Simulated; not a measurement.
**F_i (void) (−1) in a 54-atom cell of MgO (Fm-3m)**

Wanted: the geometry of F_i (void) at charge −1 in MgO (Fm-3m), and the states that it brings. We take a cell of 54 host atoms with 1 F put in.

Method: plane-wave PAW DFT, r2SCAN; relaxation and single points of a defect supercell at fixed charge in a uniform background.

### 1. Set-up

The cell holds 55 atoms: 27 Mg, 27 O and 1 F. Its edges and angles: a = 8.925 Å, b = 8.925 Å, c = 8.925 Å, α = 60.0°, β = 60.0°, γ = 60.0°. It derives from MgO (space group Fm-3m). Nearest the centre at fractional (0.250, 0.250, 0.917): F55 at 0.00 Å, Mg25 at 1.82 Å, O2 at 1.82 Å, Mg19 at 1.82 Å, O24 at 1.82 Å, O12 at 1.82 Å, Mg7 at 1.82 Å, Mg29 at 1.82 Å. The cell carries charge −1.

The host's dielectric constants go in as inputs: 3.24 for the electrons alone, 10.37 with the ions, from a response run on this crystal (DFPT, PBEsol) at that run's own cell.

The cell's shortest repeat is 8.9 Å.

### 2. Relaxation, r2SCAN

Each atom starts 0.05 Å or so off its site in a random direction: a symmetric start keeps its symmetry, and would miss off-centre moves and Jahn–Teller distortions. Forces are taken at one point at (¼, ¼, ¼). The cell holds 1 electron more than the neutral one, with a uniform background that keeps it neutral on the whole.

qm1.relax/input.yaml reads:

```yaml
crystal:
  lattice:
    - [0.0, 6.31124291, 6.31124291]
    - [6.31124291, 0.0, 6.31124291]
    - [6.31124291, 6.31124291, 0.0]
  atoms:
    - { symbol: Mg, position: [0.0, 0.0, 0.0] }
    - { symbol: O, position: [0.16666667, 0.16666667, 0.16666667] }
    - { symbol: Mg, position: [0.0, 0.0, 0.33333333] }
    - { symbol: O, position: [0.16666667, 0.16666667, 0.5] }
    - { symbol: Mg, position: [0.0, 0.0, 0.66666667] }
    - { symbol: O, position: [0.16666667, 0.16666667, 0.83333333] }
    - { symbol: Mg, position: [0.0, 0.33333333, 0.0] }
    - { symbol: O, position: [0.16666667, 0.5, 0.16666667] }
    - { symbol: Mg, position: [0.0, 0.33333333, 0.33333333] }
    - { symbol: O, position: [0.16666667, 0.5, 0.5] }
    - { symbol: Mg, position: [0.0, 0.33333333, 0.66666667] }
    - { symbol: O, position: [0.16666667, 0.5, 0.83333333] }
    - { symbol: Mg, position: [0.0, 0.66666667, 0.0] }
    - { symbol: O, position: [0.16666667, 0.83333333, 0.16666667] }
    - { symbol: Mg, position: [0.0, 0.66666667, 0.33333333] }
    - { symbol: O, position: [0.16666667, 0.83333333, 0.5] }
    - { symbol: Mg, position: [0.0, 0.66666667, 0.66666667] }
    - { symbol: O, position: [0.16666667, 0.83333333, 0.83333333] }
    - { symbol: Mg, position: [0.33333333, 0.0, 0.0] }
    - { symbol: O, position: [0.5, 0.16666667, 0.16666667] }
    - { symbol: Mg, position: [0.33333333, 0.0, 0.33333333] }
    - { symbol: O, position: [0.5, 0.16666667, 0.5] }
    - { symbol: Mg, position: [0.33333333, 0.0, 0.66666667] }
    - { symbol: O, position: [0.5, 0.16666667, 0.83333333] }
    - { symbol: Mg, position: [0.33333333, 0.33333333, 0.0] }
    - { symbol: O, position: [0.5, 0.5, 0.16666667] }
    - { symbol: Mg, position: [0.33333333, 0.33333333, 0.33333333] }
    - { symbol: O, position: [0.5, 0.5, 0.5] }
    - { symbol: Mg, position: [0.33333333, 0.33333333, 0.66666667] }
    - { symbol: O, position: [0.5, 0.5, 0.83333333] }
    - { symbol: Mg, position: [0.33333333, 0.66666667, 0.0] }
    - { symbol: O, position: [0.5, 0.83333333, 0.16666667] }
    - { symbol: Mg, position: [0.33333333, 0.66666667, 0.33333333] }
    - { symbol: O, position: [0.5, 0.83333333, 0.5] }
    - { symbol: Mg, position: [0.33333333, 0.66666667, 0.66666667] }
    - { symbol: O, position: [0.5, 0.83333333, 0.83333333] }
    - { symbol: Mg, position: [0.66666667, 0.0, 0.0] }
    - { symbol: O, position: [0.83333333, 0.16666667, 0.16666667] }
    - { symbol: Mg, position: [0.66666667, 0.0, 0.33333333] }
    - { symbol: O, position: [0.83333333, 0.16666667, 0.5] }
    - { symbol: Mg, position: [0.66666667, 0.0, 0.66666667] }
    - { symbol: O, position: [0.83333333, 0.16666667, 0.83333333] }
    - { symbol: Mg, position: [0.66666667, 0.33333333, 0.0] }
    - { symbol: O, position: [0.83333333, 0.5, 0.16666667] }
    - { symbol: Mg, position: [0.66666667, 0.33333333, 0.33333333] }
    - { symbol: O, position: [0.83333333, 0.5, 0.5] }
    - { symbol: Mg, position: [0.66666667, 0.33333333, 0.66666667] }
    - { symbol: O, position: [0.83333333, 0.5, 0.83333333] }
    - { symbol: Mg, position: [0.66666667, 0.66666667, 0.0] }
    - { symbol: O, position: [0.83333333, 0.83333333, 0.16666667] }
    - { symbol: Mg, position: [0.66666667, 0.66666667, 0.33333333] }
    - { symbol: O, position: [0.83333333, 0.83333333, 0.5] }
    - { symbol: Mg, position: [0.66666667, 0.66666667, 0.66666667] }
    - { symbol: O, position: [0.83333333, 0.83333333, 0.83333333] }
    - { symbol: F, position: [0.25, 0.25, 0.916667] }
  host:
    repeats: [3, 3, 3]
    atoms:
      - { symbol: Mg, position: [0.0, 0.0, 0.0] }
      - { symbol: O, position: [0.5, 0.5, 0.5] }
total_charge: -1
basis:
  ecutwfc: 500
  xc_grid: 2
hamiltonian:
  xc: r2scan
  pseudopotentials: { kind: paw, paw: { folder: soft_1 } }
kpoints:
  mp_grid: { grid: [1, 1, 1], shift: [0.25, 0.25, 0.25] }
scf:
  occupations: { method: fixed }
  max_iter: 80
output:
  forces: true
  charged_corrections:
    epsilon: 3.24
    static_epsilon: 10.37
    defect_position: [0.25, 0.25, 0.916667]
relax:
  f_tol: 0.02
  max_steps: 80
  random_displacement: { amplitude: 0.05, seed: 5575 }
checkpoint:
  write: "../qm1.relax.run"
  compress: false
  write_wavefunctions: true
  write_every: 100000
```

The run is started by

```
> dft run input.yaml --threads 4 --pin off --max-ram 7536MiB --backend cpu --events-out ev --progress --plain --runs-dir out
```

Numbers of over 12 decimals in the logs are rounded to 6 here.

Output:

```text
[... repeated set-up lines and file paths are left out, and long positions are rounded to six places ...]
Engine: dft, aarch64-unknown-linux-gnu
Pseudopotentials: kind: paw
Pseudopotential: Mg, paw, valence charge 10, recommended cutoff 500 eV (meta_gga), soft_1/Mg.paw
Pseudopotential: O, paw, valence charge 6, recommended cutoff 500 eV (meta_gga), soft_1/O.paw
Pseudopotential: F, paw, valence charge 7, recommended cutoff 500 eV (meta_gga), soft_1/F.paw
Functional definition: r2SCAN
  parameter k0 = 0.174
  parameter k1 = 0.065
  parameter a1 = 4.9479
  exchange = r2scan_x(k0 = k0, k1 = k1, a1 = a1)
  correlation = r2scan_c
Crystal: 55 atoms, lattice volume = 502.776 Å³
Basis set: ecut = 500 eV, 12675 PW (Γ), exchange–correlation on 144×144×144 points (8 copies of the dense FFT grid, shifted against one another)
Bands: 275, of which v1, the nominal top of the filled ones, is band 220 counted from 1 (219 counted from 0)
Symmetry: 1 space group operations
k-points: 1
Non-local potential: Mg, projectors of the file, l = 0: 3, l = 1: 2, l = 2: 1
Non-local potential: O, projectors of the file, l = 0: 2, l = 1: 2, l = 2: 1
Non-local potential: F, projectors of the file, l = 0: 2, l = 1: 2, l = 2: 1
PAW form: soft (Blöchl's): semilocal exchange-correlation on the pseudo side does not see the compensation charge
PAW frozen core: Mg, regenerated for the run's functional (the file was generated under x = pbe(κ = 0.804, μ = 0.219515), c = pbe(β = 0.066725))
PAW frozen core: O, regenerated for the run's functional (the file was generated under x = pbe(κ = 0.804, μ = 0.219515), c = pbe(β = 0.066725))
PAW frozen core: F, regenerated for the run's functional (the file was generated under x = pbe(κ = 0.804, μ = 0.219515), c = pbe(β = 0.066725))
PAW one-centre angular grid: Mg, 302 points (default); XC on 224 Gauss nodes
PAW one-centre angular grid: O, 302 points (default); XC on 160 Gauss nodes
PAW one-centre angular grid: F, 302 points (default); XC on 160 Gauss nodes
Initial density: superposition of atomic densities (chi_scale 0.1, normalization cell, long waves kept (reshape's long-wave potential 0.55 eV rms))
Initial wavefunctions: pseudopotential atomic-orbital guess
Functional: x = r2scan, c = r2scan; τ floored in thin density (d = 2e-4 eV/Å³)
SCF iter   1: F=—  HF=-68235.820922 eV  |F-HF|=—  |Δ(HF+E_count)|=         —  Δρ=1.15e-1  dr2=7.72e1  dr2_τ=2.82e0  ethr=3.10e-3  ⟨swp⟩=4.0  Hψ=804  notcnv=0  defer=53
preconditioner: auto → Resta (q_TF=auto, 2.668 Å⁻¹)  ε∞=3.2  [insulator: Δε(μ)=0.125 eV  Ē_g=16.746 eV  n_scr=168 (ndim 8)  ℏωp=24.7 eV  f_vac=0.000  ε∞_Penn≈3.2]
SCF iter   2: F=—  HF=-68240.689947 eV  |F-HF|=—  |Δ(HF+E_count)|=    4.87e0  Δρ=7.36e-2  dr2=1.55e1  dr2_τ=2.01e0  ethr=3.10e-3  ⟨swp⟩=4.0  Hψ=615  notcnv=0  defer=52
SCF iter   3: F=—  HF=-68240.072943 eV  |F-HF|=—  |Δ(HF+E_count)|=   6.17e-1  Δρ=3.50e-2  dr2=3.71e0  dr2_τ=2.34e-1  ethr=3.10e-3  ⟨swp⟩=2.0  Hψ=408  notcnv=0  defer=53
SCF iter   4: F=—  HF=-68241.629672 eV  |F-HF|=—  |Δ(HF+E_count)|=    1.56e0  Δρ=9.90e-3  dr2=3.11e-1  dr2_τ=3.65e-2  ethr=8.44e-4  ⟨swp⟩=2.0  Hψ=408  notcnv=0  defer=53
SCF iter   5: F=—  HF=-68241.681987 eV  |F-HF|=—  |Δ(HF+E_count)|=   5.23e-2  Δρ=4.82e-3  dr2=1.05e-1  dr2_τ=1.08e-2  ethr=7.07e-5  ⟨swp⟩=2.0  Hψ=408  notcnv=0  defer=53
SCF iter   6: F=—  HF=-68241.664077 eV  |F-HF|=—  |Δ(HF+E_count)|=   1.79e-2  Δρ=1.38e-3  dr2=9.43e-3  dr2_τ=2.63e-4  ethr=2.38e-5  ⟨swp⟩=3.0  Hψ=320  notcnv=0  defer=53
SCF iter   7: F=—  HF=-68241.663548 eV  |F-HF|=—  |Δ(HF+E_count)|=   5.29e-4  Δρ=2.53e-4  dr2=4.08e-4  dr2_τ=2.07e-5  ethr=2.14e-6  ⟨swp⟩=2.0  Hψ=408  notcnv=0  defer=53
SCF iter   8: F=—  HF=-68241.663489 eV  |F-HF|=—  |Δ(HF+E_count)|=   5.89e-5  Δρ=1.40e-4  dr2=1.07e-4  dr2_τ=6.97e-6  ethr=9.27e-8  ⟨swp⟩=2.0  Hψ=351  notcnv=0  defer=53
SCF iter   9: F=—  HF=-68241.663465 eV  |F-HF|=—  |Δ(HF+E_count)|=   2.40e-5  Δρ=4.83e-5  dr2=1.57e-5  dr2_τ=5.19e-7  ethr=2.44e-8  ⟨swp⟩=2.0  Hψ=341  notcnv=0  defer=53
SCF iter  10: F=-68241.663461 eV  HF=-68241.663461 eV  |F-HF|=4.66e-8  |Δ(HF+E_count)|=   4.43e-6  Δρ=8.74e-6  dr2=2.89e-7  dr2_τ=2.53e-8  ethr=2.27e-9  ⟨swp⟩=5.0  Hψ=820  notcnv=0
SCF 1 converged in 10 iterations: F = -68241.663461 eV  dr2 = 2.89e-7
  greatest PAW one-centre occupation: 1.000 electrons in one spin orbital (limit 2), on the Mg atom at site 28 (counted from 0), in its partial waves of l = 0
relax step   1: F+E_penalty+E_count = -68241.66346105 eV  Δ(F+E_penalty+E_count) = +0.000e0 eV  max|allowed force component| = 6.966e0 eV/Å  Δτ_max = 0.0000 Å  (10 SCF iters, dr2 threshold 1.00e-5 eV, accepted)
[... the SCF cycles and remarks between the steps are left out from here to the last step ...]
relax step   2: F+E_penalty+E_count = -68246.92210131 eV  Δ(F+E_penalty+E_count) = -5.259e0 eV  max|allowed force component| = 2.590e0 eV/Å  Δτ_max = 0.1952 Å  (6 SCF iters, dr2 threshold 1.00e-4 eV, accepted)
relax step   3: F+E_penalty+E_count = -68248.34679494 eV  Δ(F+E_penalty+E_count) = -1.425e0 eV  max|allowed force component| = 9.754e-1 eV/Å  Δτ_max = 0.1385 Å  (6 SCF iters, dr2 threshold 1.00e-4 eV, accepted)
relax step   4: F+E_penalty+E_count = -68248.54961739 eV  Δ(F+E_penalty+E_count) = -2.028e-1 eV  max|allowed force component| = 4.428e-1 eV/Å  Δτ_max = 0.1047 Å  (6 SCF iters, dr2 threshold 1.00e-4 eV, accepted)
relax step   5: F+E_penalty+E_count = -68248.59753489 eV  Δ(F+E_penalty+E_count) = -4.792e-2 eV  max|allowed force component| = 5.152e-2 eV/Å  Δτ_max = 0.0347 Å  (4 SCF iters, dr2 threshold 2.78e-5 eV, accepted)
relax step   6: F+E_penalty+E_count = -68248.60015544 eV  Δ(F+E_penalty+E_count) = -2.621e-3 eV  max|allowed force component| = 3.103e-2 eV/Å  Δτ_max = 0.0132 Å  (6 SCF iters, accepted)
relax step   7: F+E_penalty+E_count = -68248.60020601 eV  Δ(F+E_penalty+E_count) = -5.057e-5 eV  max|allowed force component| = 2.115e-2 eV/Å  Δτ_max = 0.0026 Å  (4 SCF iters, accepted)
SCF iter   1: F=—  HF=-68248.599659 eV  |F-HF|=—  |Δ(HF+E_count)|=         —  Δρ=6.53e-5  dr2=1.24e-5  dr2_τ=2.81e-4  ethr=3.26e-8  ⟨swp⟩=4.0  Hψ=491  notcnv=0  defer=53
SCF iter   2: F=—  HF=-68248.600276 eV  |F-HF|=—  |Δ(HF+E_count)|=   6.17e-4  Δρ=3.57e-5  dr2=4.01e-6  dr2_τ=3.56e-7  ethr=2.82e-9  ⟨swp⟩=2.0  Hψ=487  notcnv=0  defer=46
SCF iter   3: F=—  HF=-68248.600276 eV  |F-HF|=—  |Δ(HF+E_count)|=   1.13e-7  Δρ=8.61e-6  dr2=2.17e-7  dr2_τ=6.03e-8  ethr=9.12e-10  ⟨swp⟩=2.0  Hψ=435  notcnv=0  defer=46
SCF iter   4: F=-68248.600276 eV  HF=-68248.600276 eV  |F-HF|=9.55e-9  |Δ(HF+E_count)|=   5.46e-8  Δρ=3.23e-6  dr2=2.58e-8  dr2_τ=3.77e-9  ethr=2.27e-11  ⟨swp⟩=4.0  Hψ=831  notcnv=0
SCF 8 converged in 4 iterations: F = -68248.600276 eV  dr2 = 2.58e-8
relax step   8: F+E_penalty+E_count = -68248.60027604 eV  Δ(F+E_penalty+E_count) = -7.003e-5 eV  max|allowed force component| = 2.884e-3 eV/Å  Δτ_max = 0.0013 Å  (4 SCF iters, accepted)
NSCF: frozen V_eff on 1 k-points
the band table was solved once a step of the walk had ended and its energy, with any forces and stress, was formed, with the checks that follow a solve (1144 applications of the Hamiltonian). They found nothing against the state; [...]
iter 1 solved again at ethr=5.87e-12 eV; its pass at ethr=3.10e-3 eV (dr2=2.58e-8 eV) is discarded
SCF iter   1: F=—  HF=-68248.600276 eV  |F-HF|=—  |Δ(HF+E_count)|=         —  Δρ=3.23e-6  dr2=2.58e-8  dr2_τ=3.77e-9  ethr=5.87e-12  ⟨swp⟩=1.0  Hψ=766  notcnv=0
SCF iter   2: F=-68248.600276 eV  HF=-68248.600276 eV  |F-HF|=2.69e-9  |Δ(HF+E_count)|=   1.12e-8  Δρ=1.74e-6  dr2=7.75e-9  dr2_τ=6.80e-10  ethr=5.86e-12  ⟨swp⟩=3.0  Hψ=611  notcnv=0
SCF 9 converged in 2 iterations: F = -68248.600276 eV  dr2 = 7.75e-9
NSCF: frozen V_eff on 1 k-points
the band table was solved once a step of the walk had ended and its energy, with any forces and stress, was formed, with the checks that follow a solve (797 applications of the Hamiltonian). They found nothing against the state; [...]
SCF converged after 2 iterations
Free energy (F): -68248.600276 eV
Harris-Foulkes:  -68248.600276 eV  (|F-HF|=2.69e-9)
Internal energy: -68248.600276 eV  (E = F + TS)
E sigma→0 (E₀):  -68248.600276 eV
Fermi energy:    8.760370 eV
--- Per-component energies (eV) ---
  E_band       = -8377.677915
  E_kinetic    = 6841.752151
  E_local      = -46186.773693  (includes V_loc(G=0)·N_el)
  E_nonlocal   = 6752.972691
  E_hartree    = 15395.851294
  E_xc         = -2756.819469
  E_vxc        = -3972.002556  (∫ρ·V_xc dr)
  E_paw        = -12877.753998  (= ΣΔE_a)
  E_vpaw       = -2858.807477  (= ΣTr[D̂ρ^β])
  E_aug_tail   = 0.007883  (compensation charges beyond the density's cutoff)
  E_vtau       = 253.470202  (kinetic-family band-sum trace: ∫τ·v_τ [+ j·A + Jᵃ·Aᵃ] dr)
  E_ewald      = -35416.235715
  E_core_change = -1.601420  (= ΣΔE_core)
  E_smearing   = -0.000000  (= −TS)
  E_closure    = -0.000000  (closes the sum)
  E_deformation_potential = -18.517436  (in the stress; not in F)
  Σ components = -68248.600276   (vs F -68248.600276, Δ=0.00e0)
--- Forces (eV/Å), atoms counted from 1 ---
  atom   1  Mg     0.00000803    -0.00042267    -0.00083130
  atom   2  O     -0.00153695    -0.00059233    -0.00154985
  [... 3 atoms left out ...]
  atom   6  O     -0.00096909     0.00003084    -0.00108453
  atom   7  Mg     0.00040405     0.00138578     0.00034303
  atom   8  O      0.00130109     0.00030972     0.00013803
  [... 3 atoms left out ...]
  atom  12  O     -0.00025224    -0.00168104    -0.00044188
  [... 6 atoms left out ...]
  atom  19  Mg     0.00106939    -0.00022800     0.00130038
  [... 4 atoms left out ...]
  atom  24  O     -0.00149480    -0.00001243    -0.00108232
  atom  25  Mg     0.00136491     0.00172764     0.00083501
  [... 3 atoms left out ...]
  atom  29  Mg     0.00093436     0.00056636     0.00040468
  [... 25 atoms left out ...]
  atom  55  F     -0.00235904    -0.00281245     0.00030977
  max |Σ_I F_I| component: 1.41e-2 eV/Å
--- Charged-cell corrections in eV (Makov–Payne, q = -1.000 e, ε = 10.370) ---
  F (periodic)     = -68248.600276  (uncorrected; the corrections below are reported, never added to it)
  E_corr1          = +0.252188  (monopole, q²α_M/2εL)
  F Makov-Payne    = -68248.348088  (F + E_corr1; no measured alignment; for a localised charge, not one spread in a band: unchecked)
  no potential alignment in this run, which stands beside a crystal: run the host's input off dft write-host-input, and read the two finished runs by dft place-levels (neither reads a slab, a wire or a sheet, whose cell leaves a vacuum)
--- Band table (eV) ---
  k-point 0: bands = ["-67.3584", "-67.3566", "-67.3561", "-67.3532", [... 267 left out ...] "21.5518", "21.6952", "21.6953", "21.8357"]
--- Relaxed structure (8 steps of the walk, 8 accepted, 0 SCFs on fresh bases) ---
  F+E_penalty+E_count = -68248.60027604 eV   max|allowed force component| = 2.884e-3 eV/Å
  atoms:
    - { symbol: Mg, position: [-0.001054, -0.000627, -0.002088] }
    - { symbol: O, position: [0.151448, 0.151865, 0.211638] }
    [... 3 atoms left out ...]
    - { symbol: O, position: [0.151430, 0.151871, 0.819088] }
    - { symbol: Mg, position: [-0.006759, 0.335450, 0.002695] }
    - { symbol: O, position: [0.166361, 0.500532, 0.167802] }
    [... 3 atoms left out ...]
    - { symbol: O, position: [0.151506, 0.544215, 0.819160] }
    [... 6 atoms left out ...]
    - { symbol: Mg, position: [0.335041, -0.006392, 0.002736] }
    [... 4 atoms left out ...]
    - { symbol: O, position: [0.543848, 0.151919, 0.819133] }
    - { symbol: Mg, position: [0.335168, 0.335587, 0.002839] }
    [... 3 atoms left out ...]
    - { symbol: Mg, position: [0.335009, 0.335395, 0.661017] }
    [... 25 atoms left out ...]
    - { symbol: F, position: [0.249728, 0.250080, 0.917569] }
```

The job ended after 93 s (4 threads of Arm Neoverse V1, shared host; peak memory 1.5 GiB; 5.9 min of CPU time).

Relaxation path:

| step | energy less that of the first step (eV) | largest force component (eV/Å) |
| --- | --- | --- |
| 1 | 0.0000 | 6.9663 |
| 2 | -5.2586 | 2.5901 |
| 3 | -6.6833 | 0.9754 |
| 4 | -6.8862 | 0.4428 |
| 5 | -6.9341 | 0.0515 |
| 6 | -6.9367 | 0.0310 |
| 7 | -6.9367 | 0.0212 |
| 8 | -6.9368 | 0.0029 |

The atoms that moved most (Å, from the sites as typed, ahead of the random displacement, the mean shift of all atoms taken out):

| atom | dx | dy | dz | length |
| --- | --- | --- | --- | --- |
| O6 | -0.187 | -0.187 | -0.187 | 0.324 |
| O2 | 0.186 | 0.186 | -0.187 | 0.323 |
| O24 | -0.187 | 0.186 | 0.186 | 0.323 |
| O12 | 0.186 | -0.186 | 0.186 | 0.322 |
| Mg25 | 0.028 | 0.028 | 0.028 | 0.049 |
| Mg19 | -0.027 | 0.027 | -0.027 | 0.047 |
| Mg7 | 0.026 | -0.027 | -0.027 | 0.046 |
| Mg29 | -0.027 | -0.026 | 0.026 | 0.046 |

The largest force component ends at 0.0029 eV/Å, within the tolerance of 0.02 eV/Å. The energy fell by 6.94 eV, counted from the randomly displaced start.

Neighbours of F55 at the end:

| atom | distance (Å) |
| --- | --- |
| Mg25 | 1.867 |
| Mg19 | 1.869 |
| Mg7 | 1.869 |
| Mg29 | 1.870 |
| O2 | 2.143 |
| O24 | 2.143 |
| O12 | 2.144 |
| O6 | 2.150 |

(Continued in part 2 of 2.)

[Logs are printed without paths, hosts, clocks, repeated set-up lines and the standing remarks that a program may print on its own settings, such as how far it seeks lower states.]

[Hosts, paths, dates, database ids (printed as entryN), source tags and the programs' standing remarks are cut or masked in the printed files.]

[A defect's name tells the site on which it was built; relaxed atoms can leave that site.]

[For some hosts the program warned that the k-mesh of the response run may be too coarse for force constants and the static dielectric constant; such warnings are not shown here.]
